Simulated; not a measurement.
SiS2 sheet (P-4m2):

```
S Si
1.0
     3.38408    0.00000    0.00000
     0.00000    3.38408    0.00000
     0.00000    0.00000   17.71000
S Si
2 1
Direct
  0.00000 0.00000 0.57641
  0.50000 0.50000 0.42359
  0.00000 0.50000 0.50000
```

How large are the leading components of χ(2) far below the gap, by density functional theory with PBE, without spin-orbit coupling?

By program:

```csv
component,"unnamed code, PBE, with local fields (nm·pm/V)"
xxz,1.1
yyz,1.1
```

Sizes are given without sign. The space group P-4m2 has no centre of inversion. A semilocal gap that is too small makes χ(2) too large.

Cells made by substitution are models, which may or may not match a known phase.

Measured cost of the runs behind these results (PBE, SiS2, 3 atoms, k-mesh 8×8×1, cutoff 420 eV), all on 4 threads of Intel Xeon Platinum 8259CL at 2.50GHz (Skylake/Cascade Lake), shared host:

| run | wall time |
| --- | --- |
| cell relaxation | 7.6 s |
| SCF and bands | 3 s |
| dielectric response | 1.9 min |

[Logs are printed without paths, hosts, clocks, repeated set-up lines and the standing remarks that a program may print on its own settings, such as how far it seeks lower states.]
